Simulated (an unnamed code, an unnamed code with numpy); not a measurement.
# Si: band edges, effective masses and transport, part 2 of 2

How do electrons and holes move in Si? Find the band edges, their curvature and the transport coefficients against doping.

unnamed code; DFT r2SCAN, scalar-relativistic, plane waves, PAW; PAW set soft_1.

So far. Step 5 (Band mesh and path): The path shows an indirect gap of 0.78 eV (valence top at Γ, conduction bottom between Γ and X). The least direct gap is 2.74 eV. Step 8 (Effective masses): The refined gap is 0.771 eV, 41 meV under the value on the ground-state mesh, which misses an extremum. The valence top is threefold here, which spin–orbit coupling would split.

## 9. Transport from the interpolated bands (continued)

Rigid bands, constant relaxation time; rows that the mesh does not resolve are left out; x, y and z agree. Transport, by row, the first 40 of 48 rows:

| T (K) | doping (cm^-3, + holes) | mu - E_VBM (eV) | S x (uV/K) | sigma/tau x (1/(Ω m s)) | kappa_e/tau x (W/(m K s)) | S² sigma/tau x (W/(m K² s)) | R_H, B along z (cm³/C) | Lorenz number (1e-8 V²/K²) | conductivity mass (m_e) | minority/majority carriers | mean S with tau ~ 1/DOS (uV/K) |
| --- | --- | --- | --- | --- | --- | --- | --- | --- | --- | --- | --- |
| 300 | -1.00e21 | 1.041 | -46.1 | 8.15e19 | 5.77e14 | 1.73e11 | -0.00397 | 2.36 | 0.346 | 7.00e-20 | -30 |
| 300 | -3.00e20 | 0.9071 | -78.7 | 2.70e19 | 1.90e14 | 1.67e11 | -0.016 | 2.34 | 0.313 | 4.10e-17 | -34.7 |
| 300 | -1.00e20 | 0.8325 | -132.9 | 9.67e18 | 6.07e13 | 1.71e11 | -0.0527 | 2.09 | 0.292 | 2.20e-15 | -91.3 |
| 300 | -3.00e19 | 0.782 | -220.7 | 2.98e18 | 1.70e13 | 1.45e11 | -0.179 | 1.91 | 0.284 | 5.20e-14 | -178.8 |
| 300 | -1.00e19 | 0.7478 | -310.9 | 9.99e17 | 5.52e12 | 9.66e10 | -0.539 | 1.84 | 0.282 | 5.90e-13 | -267.7 |
| 300 | -3.00e18 | 0.7146 | -413.1 | 3.00e17 | 1.64e12 | 5.13e10 | -1.8 | 1.82 | 0.281 | 7.10e-12 | -369.2 |
| 300 | -1.00e18 | 0.6857 | -507.4 | 1.00e17 | 5.44e11 | 2.58e10 | -5.4 | 1.81 | 0.281 | 6.50e-11 | -463.2 |
| 300 | -1.00e17 | 0.6259 | -705.6 | 1.00e16 | 5.43e10 | 4.99e9 | -54 | 1.81 | 0.281 | 6.60e-9 | -661.3 |
| 300 | 1.00e17 | 0.1388 | 715.1 | 9.36e15 | 6.06e10 | 4.79e9 | 62.2 | 2.16 | 0.301 | 6.60e-9 | 622.9 |
| 300 | 1.00e18 | 0.0789 | 517.1 | 9.38e16 | 6.05e11 | 2.51e10 | 6.21 | 2.15 | 0.3 | 6.50e-11 | 425.1 |
| 300 | 3.00e18 | 0.0498 | 423.5 | 2.82e17 | 1.82e12 | 5.06e10 | 2.06 | 2.14 | 0.299 | 7.00e-12 | 331.7 |
| 300 | 1.00e19 | 0.0161 | 323.1 | 9.52e17 | 6.02e12 | 9.94e10 | 0.609 | 2.11 | 0.296 | 5.70e-13 | 232.9 |
| 300 | 3.00e19 | -0.0187 | 236.8 | 2.92e18 | 1.77e13 | 1.64e11 | 0.197 | 2.02 | 0.29 | 4.90e-14 | 154.4 |
| 300 | 1.00e20 | -0.0669 | 149.1 | 9.88e18 | 5.58e13 | 2.19e11 | 0.0551 | 1.88 | 0.285 | 2.30e-15 | 102.7 |
| 300 | 3.00e20 | -0.1371 | 73.6 | 2.85e19 | 1.76e14 | 1.54e11 | 0.0169 | 2.06 | 0.297 | 5.10e-17 | 58.1 |
| 300 | 1.00e21 | -0.3028 | 32.5 | 8.04e19 | 5.86e14 | 8.51e10 | 0.00464 | 2.43 | 0.351 | 2.50e-20 | 14.4 |
| 600 | -1.00e21 | 1.032 | -86.7 | 8.11e19 | 1.10e15 | 6.10e11 | -0.00397 | 2.25 | 0.347 | 1.60e-10 | -53.5 |
| 600 | -3.00e20 | 0.8851 | -146.8 | 2.62e19 | 3.43e14 | 5.63e11 | -0.0153 | 2.19 | 0.323 | 9.30e-9 | -88.5 |
| 600 | -1.00e20 | 0.7966 | -220.6 | 9.10e18 | 1.14e14 | 4.43e11 | -0.049 | 2.08 | 0.31 | 1.60e-7 | -159.9 |
| 600 | -3.00e19 | 0.7218 | -316.2 | 2.78e18 | 3.37e13 | 2.78e11 | -0.167 | 2.02 | 0.304 | 2.20e-6 | -255.8 |
| 600 | -1.00e19 | 0.6613 | -408.5 | 9.32e17 | 1.12e13 | 1.55e11 | -0.505 | 2 | 0.303 | 2.10e-5 | -348.2 |
| 600 | -3.00e18 | 0.5977 | -511 | 2.80e17 | 3.46e12 | 7.31e10 | -1.68 | 2.06 | 0.302 | 2.40e-4 | -450.7 |
| 600 | -1.00e18 | 0.5406 | -601.9 | 9.38e16 | 1.49e12 | 3.40e10 | -5.02 | 2.65 | 0.301 | 0.0022 | -541.6 |
| 600 | -1.00e17 | 0.4301 | -551.6 | 1.28e16 | 2.90e12 | 3.90e9 | -26.3 | 37.7 | - | 0.16 | -493.1 |
| 600 | 1.00e17 | 0.3343 | 556.4 | 1.29e16 | 2.86e12 | 4.00e9 | 29.6 | 36.9 | - | 0.16 | 524 |
| 600 | 1.00e18 | 0.2238 | 602.5 | 9.48e16 | 1.33e12 | 3.44e10 | 5.41 | 2.34 | 0.298 | 0.0022 | 540.3 |
| 600 | 3.00e18 | 0.1667 | 511.5 | 2.83e17 | 2.99e12 | 7.41e10 | 1.82 | 1.76 | 0.298 | 2.40e-4 | 449.3 |
| 600 | 1.00e19 | 0.1031 | 408.6 | 9.44e17 | 9.60e12 | 1.58e11 | 0.543 | 1.7 | 0.299 | 2.10e-5 | 348 |
| 600 | 3.00e19 | 0.0426 | 315.3 | 2.83e18 | 2.88e13 | 2.81e11 | 0.18 | 1.69 | 0.299 | 2.20e-6 | 259 |
| 600 | 1.00e20 | -0.0319 | 215.4 | 9.37e18 | 9.72e13 | 4.35e11 | 0.0525 | 1.73 | 0.301 | 1.60e-7 | 170.9 |
| 600 | 3.00e20 | -0.1225 | 130.4 | 2.71e19 | 3.09e14 | 4.61e11 | 0.0167 | 1.9 | 0.312 | 9.00e-9 | 99 |
| 600 | 1.00e21 | -0.2946 | 65.4 | 7.98e19 | 1.09e15 | 3.42e11 | 0.00469 | 2.28 | 0.353 | 9.70e-11 | 35.1 |
| 900 | -1.00e21 | 1.015 | -121.8 | 8.06e19 | 1.57e15 | 1.20e12 | -0.00391 | 2.16 | 0.35 | 3.20e-7 | -79 |
| 900 | -3.00e20 | 0.8503 | -197.4 | 2.54e19 | 4.80e14 | 9.90e11 | -0.0145 | 2.1 | 0.333 | 8.90e-6 | -135.5 |
| 900 | -1.00e20 | 0.7409 | -280 | 8.69e18 | 1.62e14 | 6.82e11 | -0.0457 | 2.07 | 0.324 | 1.10e-4 | -213.6 |
| 900 | -3.00e19 | 0.6385 | -377.3 | 2.64e18 | 5.40e13 | 3.76e11 | -0.154 | 2.27 | 0.32 | 0.0014 | -309.7 |
| 900 | -1.00e19 | 0.5515 | -455.1 | 9.04e17 | 3.36e13 | 1.87e11 | -0.445 | 4.13 | 0.316 | 0.012 | -386.9 |
| 900 | -3.00e18 | 0.4655 | -431 | 3.33e17 | 5.30e13 | 6.18e10 | -0.971 | 17.7 | - | 0.11 | -362.1 |
| 900 | -1.00e18 | 0.4138 | -227.9 | 2.20e17 | 7.49e13 | 1.15e10 | -0.666 | 37.7 | - | 0.43 | -167 |
| 900 | -1.00e17 | 0.3841 | -26.2 | 2.03e17 | 8.07e13 | 1.39e8 | 0.0594 | 44.2 | - | 0.92 | 17.5 |

Mean of the diagonal. Table of Seebeck coefficient by p-type doping:

| p-type doping (cm^-3) | 300 K (μV/K) | 600 K (μV/K) | 900 K (μV/K) |
| --- | --- | --- | --- |
| 1.0e17 | 715 | 556 | 23.5 |
| 1.0e18 | 517 | 602 | 223 |
| 3.0e18 | 424 | 512 | 420 |
| 1.0e19 | 323 | 409 | 439 |
| 3.0e19 | 237 | 315 | 360 |
| 1.0e20 | 149 | 215 | 261 |
| 3.0e20 | 73.6 | 130 | 173 |
| 1.0e21 | 32.5 | 65.4 | 96 |

The density of states by energy, zero at the valence-band maximum; read off at these points:

energy (eV), density of states (states/eV/cell) and a bar:
```
    -1.50       1.12 #############################
    -1.46       1.15 ##############################
    -1.40       1.08 ############################
    -1.30       1.13 #############################
    -1.20       0.81 #####################
    -1.10       0.73 ###################
    -1.00       0.61 ################
    -0.90       0.53 ##############
    -0.80       0.46 ############
    -0.70       0.36 #########
    -0.60       0.35 #########
    -0.50       0.32 ########
    -0.40       0.26 #######
    -0.30       0.22 ######
    -0.20       0.16 ####
    -0.10       0.14 ####
     0.00       0.01 
     0.10       0.00 
     0.20       0.00 
     0.30       0.00 
     0.40       0.00 
     0.50       0.00 
     0.60       0.00 
     0.70       0.00 
     0.80       0.06 #
     0.90       0.12 ###
     1.00       0.27 #######
     1.10       0.31 ########
     1.20       0.35 #########
     1.30       0.46 ############
     1.40       0.46 ############
     1.50       0.50 #############
     1.60       0.58 ###############
     1.70       0.61 ################
     1.80       0.68 ##################
     1.90       0.80 #####################
     2.00       0.92 ########################
     2.10       0.96 #########################
     2.20       1.02 ##########################
     2.22       1.14 ##############################
```

The hot, lightly doped rows show conduction by both carriers. Its onset is set by the gap, which a semilocal level does not get right.

Settings: bands on 18×18×18 points, 1247 star functions (5 a point), sums on 108×108×108; no shift of the gap.

The thermal density-of-states mass of electrons, 1.1 mₑ, agrees with 1.1 mₑ from the curvature and the valley count.

## 10. What came out

```
gap                                                      : 0.771 eV, indirect
valence-band maximum                                     : Γ
conduction-band minimum                                  : Γ–X at 0.84
electron masses (mₑ)                                     : 0.191, 0.191, 0.934
electron valleys                                         : 6
hole masses along [100], from the top branch down (mₑ)   : 0.252, 0.252, 0.172
hole masses along [111], from the top branch down (mₑ)   : 0.63, 0.63, 0.0947
Seebeck coefficient at 300 K, n-type 1e19 cm⁻³ (x, y, z) : -311, -311, -311 µV/K
Seebeck coefficient at 300 K, p-type 1e19 cm⁻³ (x, y, z) : 323, 323, 323 µV/K
```

**Reading.** Si has an indirect gap of 0.77 eV at this level, from Γ to Γ–X at 0.84, with conductivity masses of 0.26 mₑ (from the curvature) for electrons and 0.3 mₑ (thermal average) for holes. The conduction valley is strongly anisotropic: its heaviest mass is 4.9 times its lightest. The valence top is 3-fold degenerate, so holes have several branches whose masses depend on direction. At 1e20 cm⁻³ and 300 K the power factor over τ is larger for holes, by a factor of 1.3; equal relaxation times are assumed, which favours heavy bands. At low doping and high temperature, carriers excited across this gap cut the Seebeck coefficient and raise the Lorenz number. Between 1e17 and 1e18 cm⁻³ the Seebeck coefficient of holes falls by 198 µV/K, the (k/e) ln 10 = 198 µV/K a decade of a non-degenerate gas. At 300 K and 1e18 cm⁻³ the holes give a Lorenz number of 2.15e-8 V²/K², against 1.86e-8 for one parabolic band: non-parabolic or further bands raise it, and so does an edge that the interpolation resolves poorly, so the value is rough. Semilocal functionals usually give gaps that are too small, and light masses that are too light along with them. Without spin–orbit coupling the valence top is threefold; the coupling would split off one band and change the heavy-hole masses. The PAW files were made for PBE, whichever functional acts on the valence electrons.

Computed beside measured:

| quantity | measured | r2SCAN |
| --- | --- | --- |
| band gap (least gap) (eV) | 1.12 | 0.77 (-0.35 eV) |

Measured values from pmc:6179974 (2018).

How well it matches: The band gap is off by -0.35 eV: fair agreement. Local and semilocal functionals usually give gaps below the measured ones. An optical gap can lie under the band gap by the exciton's binding. Zero-point and thermal motion shift the measured gap.

Measured cost of this study's runs, whether or not they are used above (unnamed code, r2SCAN, Si, 2 atoms, cutoff 500 eV), all on 4 threads of AMD EPYC (Zen 3), shared host:

| run | k-mesh | dense mesh | runs | wall time |
| --- | --- | --- | --- | --- |
| SCF | 6×6×6 | – | 1 | 1.5 s |
| cell relaxation | 8×8×8 | – | 2 | 3.2 to 5.6 s each |
| SCF, dense-mesh levels and bands, from a saved state | 8×8×8 | 18×18×18 | 1 | 3.8 s |
| SCF and states at listed k-points, from a saved state | 8×8×8 | – | 3 | 1.6 to 2.5 s each |

Each time is that of one step. Some steps read the files of earlier runs, which need not all be listed here.

[Launcher and loader lines and one remark on files are left out of these logs.]

[Logs are printed without paths, hosts, clocks, repeated set-up lines and the standing remarks that a program may print on its own settings, such as how far it seeks lower states.]

[Hosts, paths, dates, database ids (printed as entryN), source tags and the programs' standing remarks are cut or masked in the printed files.]
